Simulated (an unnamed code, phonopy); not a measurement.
# KI: free energy at 0 K against volume, fitted and tested on a withheld row

System: KI, 1 K and 1 I in the cell, space group Fm-3m. From the study “How KI (Fm-3m) expands on warming”.

Method: DFT LDA, scalar-relativistic, plane waves, PAW (unnamed code).

Results; the value marked ? is withheld:

```
volume (Å³/atom)  free energy at 0 K (meV/atom)
           39.62                           1.02
          40.217                           1.06
          41.166                              ?
          41.962                           5.68
          42.773                           9.78
```

Choose a law, fit it, and give the withheld free energy at 0 K (volume = 41.166 Å³/atom).

**Law.** Energy against volume follows the Birch–Murnaghan form, which is a polynomial in the Eulerian strain: second order (which fixes B′ at 4), a parabola in t = (V/41.166)^(−2/3) − 1. In symbols, E = c0 + c1 t + c2 t², with free energy at 0 K in meV/atom.

**Fit.** Least squares on 4 rows gives c0 = 2.804, c1 = -174.397 and c2 = 4067.89.

```
volume (Å³/atom)          t  computed    fit  computed − fit
           39.62   0.025847      1.02  1.014           0.006
          40.217    0.01567      1.06  1.070          -0.010
          41.962  -0.012687      5.68  5.671           0.009
          42.773  -0.025206      9.78  9.785          -0.005
```

The slope vanishes at t = 0.02144, so the minimum lies at V = 41.166 × (1 + t)^(−3/2) = 39.88 Å³/atom. There B = V d²E/dV² = (4/9)(1 + t)² (d²E/dt²) / V = 15.2 GPa.

**Prediction.** At volume = 41.166 Å³/atom, t = 0, so the law predicts 2.804 meV/atom. The computed value is 2.80 meV/atom, within one unit of its last digit of the prediction. The row lies between fitted rows, so this is an interpolation.

Wall times in the study that this comes from, which may hold more runs than are used here (unnamed code, LDA, KI, 2 atoms), all on 8 threads of Arm Neoverse V2, shared host:

| run | k-mesh | cutoff | q-mesh | runs | wall time |
| --- | --- | --- | --- | --- | --- |
| SCF | 4×4×4 | 420 eV | – | 1 | 0.67 s |
| cell relaxation | 6×6×6 | 420 eV | – | 2 | 0.61 to 1.4 s each |
| cell relaxation | 8×8×8 | 420 eV | – | 1 | 1.5 s |
| cell relaxation | 8×8×8 | 550 eV | – | 1 | 1 s |
| DFPT phonons and thermal expansion | 8×8×8 | 550 eV | 4×4×4 | 1 | 12 min |

[Logs are printed without paths, hosts, clocks, repeated set-up lines and the standing remarks that a program may print on its own settings, such as how far it seeks lower states.]

[Hosts, paths, dates, database ids (printed as entryN), source tags and the programs' standing remarks are cut or masked in the printed files.]

[A step with changed settings may run another functional than the one named; its input shows which.]
